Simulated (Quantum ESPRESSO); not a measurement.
# Optical response of SnS2 (Berndtite-2T), part 3 of 3

Aim: the dielectric function of SnS2 (Berndtite-2T), and the optical constants that follow from it. The cell comes from an older database entry, whose edges can differ from later determinations, mostly by under a per cent.

Quantum ESPRESSO 7.5; DFT, PBE, plane waves with norm-conserving potentials (PseudoDojo), scalar-relativistic, independent-particle optical response without local fields and without the non-local commutator.

So far. Step 2 (Ground state): There is a gap, 1.44 eV on this mesh (points off the mesh can give less), so no carriers' term is needed.

The database entry behind the starting cell differs from later determinations by our own check (c about 0.5 % short), so it need not match the best structure at ambient conditions.

### 5. Dielectric function

With the density converged, the vertical transitions are summed over the zone.

This step: DFT, PBE, plane waves with norm-conserving potentials (PseudoDojo), scalar-relativistic, independent-particle optical response without local fields and without the non-local commutator (Quantum ESPRESSO 7.5).

epsilon.in reads:

```
&inputpp
  prefix = 'x'
  outdir = './tmp'
  calculation = 'eps'
/
&energy_grid
  smeartype = 'gauss'
  intersmear = 0.2
  wmin = 0.0
  wmax = 22
  nw = 500
/
```

Launch:

```
$ mpirun -n 4 epsilon.x -nk 4 -in epsilon.in
```

What it wrote:

```text
[banner, memory and clock lines left out]

     Broadcasting variables...

     IMPORTANT: XC functional enforced from input :
     Exchange-correlation= PBE
                           (   1   4   3   4   0   0   0)
     Any further DFT definition will be discarded

     G-vector sticks info

     Fermi energy [eV] is:  6.80785
     The system is a dielectric...
     metallic system: redefining wmin =     0.000000

     Performing eps calculation...

     xx,yy,zz plasmon frequences [eV] are:    17.735918183   17.735918183   17.701781873
```

It took 2.2 s on 4 MPI ranks of Arm Neoverse V1, shared host; peak memory 0.05 GiB; 8.7 s of CPU time.

Numbers from this step:

- electronic dielectric constant ε∞, mean over x, y and z (by symmetry where fewer were run): 8.888
- main peak of Im epsilon, first axis: 4.916 eV

Some rows of epsi_x.dat:

```text
# energy grid [eV]     epsi_x  epsi_y  epsi_z
#
    0.176352705    0.014353021    0.014353021    0.016472421
    1.234468938    0.137210380    0.137210380    0.182870251
    2.292585170    2.016257610    2.016257610    6.017846624
    3.350701403    3.952902085    3.952902085    3.592908369
    4.408817635   11.936596589   11.936596589    3.071936495
    5.466933868   13.943011381   13.943011381   14.398317308
    6.525050100    9.097873769    9.097873770   14.591605538
    7.583166333    4.444004490    4.444004490    5.102832341
    8.641282565    4.896207424    4.896207424    4.434495973
    9.699398798    3.620254016    3.620254016    4.097521309
   10.757515030    2.215347463    2.215347463    2.207883986
   11.815631263    1.660281582    1.660281582    1.819353441
   12.873747495    1.709848576    1.709848576    1.850871585
   13.931863727    1.285857307    1.285857307    1.054765903
   14.989979960    0.775813092    0.775813092    0.590288929
   16.048096192    0.637087446    0.637087446    0.708832800
   17.106212425    0.568556616    0.568556616    0.623368395
   18.164328657    0.489767892    0.489767892    0.478518022
   19.222444890    0.349120307    0.349120307    0.366401248
   20.280561122    0.286173362    0.286173362    0.295512338
   21.338677355    0.237413363    0.237413363    0.244547006
```

The Im ε has structure finer than the step of the table below, so its rows give means over 0.5 eV, whole bins alone (the curve runs from 0 to 22 eV). Peaks (eV: height): E ∥ x or y 4.06: 14.3, 4.94: 15.6, 5.82: 15.4, 6.39: 10.9, 8.86: 6.49; E ∥ z 2.38: 7.03, 5.91: 15.9, 6.44: 17.0.

Values under the direct gap are tails of Lorentzian lines. Im ε against photon energy; means over each step:

```tsv
photon energy (eV)	E ∥ x or y	E ∥ z
0.5	0.0428	0.0502
1.0	0.100	0.127
1.5	0.224	0.349
2.0	1.03	2.49
2.5	3.03	6.10
3.0	4.58	5.67
3.5	5.94	3.63
4.0	12.6	3.78
4.5	11.5	4.17
5.0	13.8	7.10
5.5	14.1	13.5
6.0	11.7	13.8
6.5	9.09	14.4
7.0	6.16	9.88
7.5	4.83	5.70
8.0	3.92	4.09
8.5	4.31	4.32
9.0	5.22	5.23
9.5	3.97	4.25
10.0	3.09	3.94
10.5	2.46	2.89
11.0	2.26	2.22
11.5	2.15	1.86
12.0	1.58	1.83
12.5	1.52	1.76
13.0	1.52	1.59
13.5	1.42	1.23
14.0	1.27	1.08
14.5	1.05	0.922
15.0	0.809	0.637
15.5	0.720	0.717
16.0	0.659	0.682
16.5	0.601	0.618
17.0	0.594	0.640
17.5	0.539	0.552
18.0	0.482	0.505
18.5	0.445	0.497
19.0	0.377	0.412
19.5	0.338	0.381
20.0	0.328	0.343
20.5	0.252	0.272
21.0	0.230	0.215
21.5	0.229	0.232
```

Table of Re ε by photon energy:

```tsv
photon energy (eV)	E ∥ x or y	E ∥ z
0.0	9.05	8.57
0.5	9.15	8.69
1.0	9.49	9.10
1.5	10.2	10.1
2.0	11.5	12.3
2.5	12.8	9.11
3.0	12.2	7.22
3.5	14.9	7.05
4.0	12.0	7.95
4.5	7.36	10.2
5.0	3.96	12.3
5.5	3.66	9.07
6.0	-3.64	2.08
6.5	-4.07	-2.17
7.0	-2.63	-3.76
7.5	-2.53	-4.35
8.0	-1.16	-1.39
8.5	0.0893	-0.920
9.0	-2.53	-1.24
9.5	-2.03	-1.86
10.0	-2.23	-2.01
10.5	-1.98	-2.70
11.0	-1.49	-1.94
11.5	-1.66	-1.63
12.0	-1.31	-1.30
12.5	-0.962	-0.934
13.0	-1.10	-1.43
13.5	-0.837	-1.09
14.0	-0.972	-1.02
14.5	-0.949	-1.05
15.0	-0.776	-0.730
15.5	-0.646	-0.461
16.0	-0.509	-0.433
16.5	-0.374	-0.271
17.0	-0.349	-0.318
17.5	-0.246	-0.257
18.0	-0.193	-0.215
18.5	-0.197	-0.171
19.0	-0.145	-0.134
19.5	-0.0381	-0.0811
20.0	-0.0270	-0.0305
20.5	0.0135	0.00786
21.0	0.107	0.0743
21.5	0.150	0.136
22.0	0.176	0.182
```

The refractive index n and extinction k by photon energy:

```tsv
photon energy (eV)	n, E ∥ x or y	k, E ∥ x or y	n, E ∥ z	k, E ∥ z
0	3.01	0	2.93	0
1	3.08	0.0159	3.02	0.0204
2	3.39	0.157	3.52	0.334
3	3.57	0.758	2.90	1.08
4	3.89	1.77	2.88	0.605
5	3.09	2.36	3.63	0.956
6	1.98	2.75	2.93	2.56
7	1.36	2.11	1.75	2.62
8	1.20	1.61	1.24	1.72
9	1.26	2.03	1.45	1.83
10	0.939	1.76	1.12	1.81
11	0.763	1.44	0.719	1.57
12	0.613	1.30	0.722	1.35
13	0.620	1.22	0.543	1.31
14	0.557	1.13	0.451	1.11
15	0.400	0.967	0.322	0.913
16	0.394	0.815	0.451	0.798
17	0.419	0.725	0.454	0.724
18	0.407	0.599	0.417	0.623
19	0.353	0.520	0.390	0.535
20	0.398	0.431	0.403	0.439
21	0.423	0.268	0.384	0.270
22	0.467	0.205	0.471	0.198
```

The reflectivity at normal incidence has structure finer than the step of the table below, so its rows give means over 1 eV, whole bins alone (the curve runs from 0 to 22 eV). Peaks (eV: height): E ∥ x or y 5.9: 53.8, 6.5: 52.7, 7.4: 49.1, 9.0: 45.4, 10.1: 48.8, 11.7: 46.3, 14.9: 45.4; E ∥ z 2.3: 34.0, 6.0: 46.8, 7.4: 59.2, 10.6: 52.3, 13.3: 48.1, 14.9: 51.0, 18.9: 30.6.

Table of reflectivity at normal incidence by photon energy; means over each step:

```tsv
photon energy (eV)	E ∥ x or y (%)	E ∥ z (%)
1	26.1	25.4
2	29.8	30.9
3	32.8	27.3
4	40.0	25.7
5	41.6	35.4
6	48.8	44.4
7	48.3	53.2
8	37.2	42.6
9	38.8	37.7
10	45.0	43.8
11	41.1	47.5
12	42.8	40.6
13	36.3	42.2
14	39.1	43.6
15	43.1	44.8
16	38.6	35.2
17	33.3	31.0
18	31.4	29.3
19	30.5	28.5
20	25.7	26.7
21	19.8	21.3
```

Values under the direct gap are tails of Lorentzian lines. Table of loss function −Im 1/ε at q → 0 by energy loss; read off at these points:

```tsv
energy loss (eV)	E ∥ x or y	E ∥ z
0.00	0	0
0.50	5.1e-4	6.5e-4
1.00	0.00109	0.00148
1.50	0.00201	0.00307
2.00	0.00800	0.0151
2.50	0.0171	0.0509
3.00	0.0304	0.0685
3.50	0.0216	0.0612
4.00	0.0413	0.0463
4.50	0.0614	0.0309
5.00	0.0641	0.0349
5.50	0.0655	0.0492
6.00	0.0825	0.0655
6.50	0.0881	0.0641
7.00	0.144	0.0933
7.50	0.167	0.113
8.00	0.237	0.212
8.50	0.249	0.228
9.00	0.157	0.178
9.50	0.192	0.200
10.00	0.208	0.199
10.50	0.244	0.184
11.00	0.311	0.254
11.50	0.290	0.305
12.00	0.374	0.355
12.50	0.488	0.446
13.00	0.432	0.351
13.50	0.510	0.453
14.00	0.497	0.491
14.50	0.524	0.471
15.00	0.644	0.670
15.50	0.773	0.985
16.00	0.957	1.02
16.50	1.19	1.32
17.00	1.24	1.23
17.50	1.52	1.51
18.00	1.77	1.64
18.50	1.86	1.76
19.00	2.36	2.17
19.50	2.97	2.39
20.00	2.90	2.80
20.50	4.15	3.65
20.59	4.23	3.79
21.00	3.61	4.28
21.50	3.11	3.17
21.78	3.29	3.30
22.00	2.83	2.74
```

At chosen wavelengths:

```tsv
wavelength (nm)	n xy	k xy	R (%) xy	1/α xy	n z	k z	R (%) z	1/α z
1064	3.11	0.020	26.4	4.2 µm	3.06	0.027	25.7	3.2 µm
800	3.21	0.036	27.6	1.8 µm	3.20	0.055	27.4	1.2 µm
450	3.50	0.570	31.9	63 nm	3.04	0.900	29.0	40 nm
365	3.71	0.556	34.0	52 nm	2.71	0.651	23.6	45 nm
308	3.84	1.833	42.6	13 nm	2.91	0.602	25.6	41 nm
248	3.09	2.358	44.5	8.4 nm	3.63	0.954	35.0	21 nm
193	2.05	2.645	49.7	5.8 nm	2.95	2.883	50.7	5.3 nm
```

Below the direct gap, k and the depth come from the tails of the Lorentzian lines, not from transitions.

Rows near the edge hang on the gap, which this functional as a rule makes too small, and phonon-assisted absorption is left out.

At 1064 nm the birefringence n(z) − n(x) is -0.055: the crystal is uniaxial negative at this level.

### 6. Results

```json
{
 "electronic dielectric constant ε∞, mean over x, y and z (by symmetry where fewer were run) (independent particles)": "8.89",
 "main peak of Im epsilon, first axis": "4.92 eV"
}
```

What this shows: At this level (PBE, independent particles) SnS2 has a mean ε∞ = 8.89 and n = 3.05 at 1550 nm (E ∥ x), and Im ε peaks at 4.9 eV (E ∥ x). Distinct maxima of Im ε, read by a parabola through the highest points, lie at 4.06 eV (14), 4.92 eV (16), 5.81 eV (15) and 6.41 eV (11) for E ∥ x or y. The static values by axis are 9.05 (xy), 8.57 (z). At 1064 nm the birefringence n(z) − n(x) is -0.055: the crystal is uniaxial negative at this level. Excitons and phonon-assisted transitions are missing, and so are local fields; PBE gaps are as a rule too small, which pulls the onset down and ε∞ up. Spin-orbit coupling is left out although heavy atoms are present. epsilon.x leaves out the commutator of the non-local potential, so its intensities are off, as a rule too high. The sum runs over mesh points, so small or evenly spaced maxima can still be ripples of the mesh. The mesh misses the corner K of the hexagonal zone, so gaps read from it can be too wide where band edges lie there.

[Machine, clock, banner and «Message from routine» lines are left out of the logs.]

[Logs are printed without paths, hosts, clocks, repeated set-up lines and the standing remarks that a program may print on its own settings, such as how far it seeks lower states.]

[Hosts, paths, dates, database ids (printed as entryN), source tags and the programs' standing remarks are cut or masked in the printed files.]
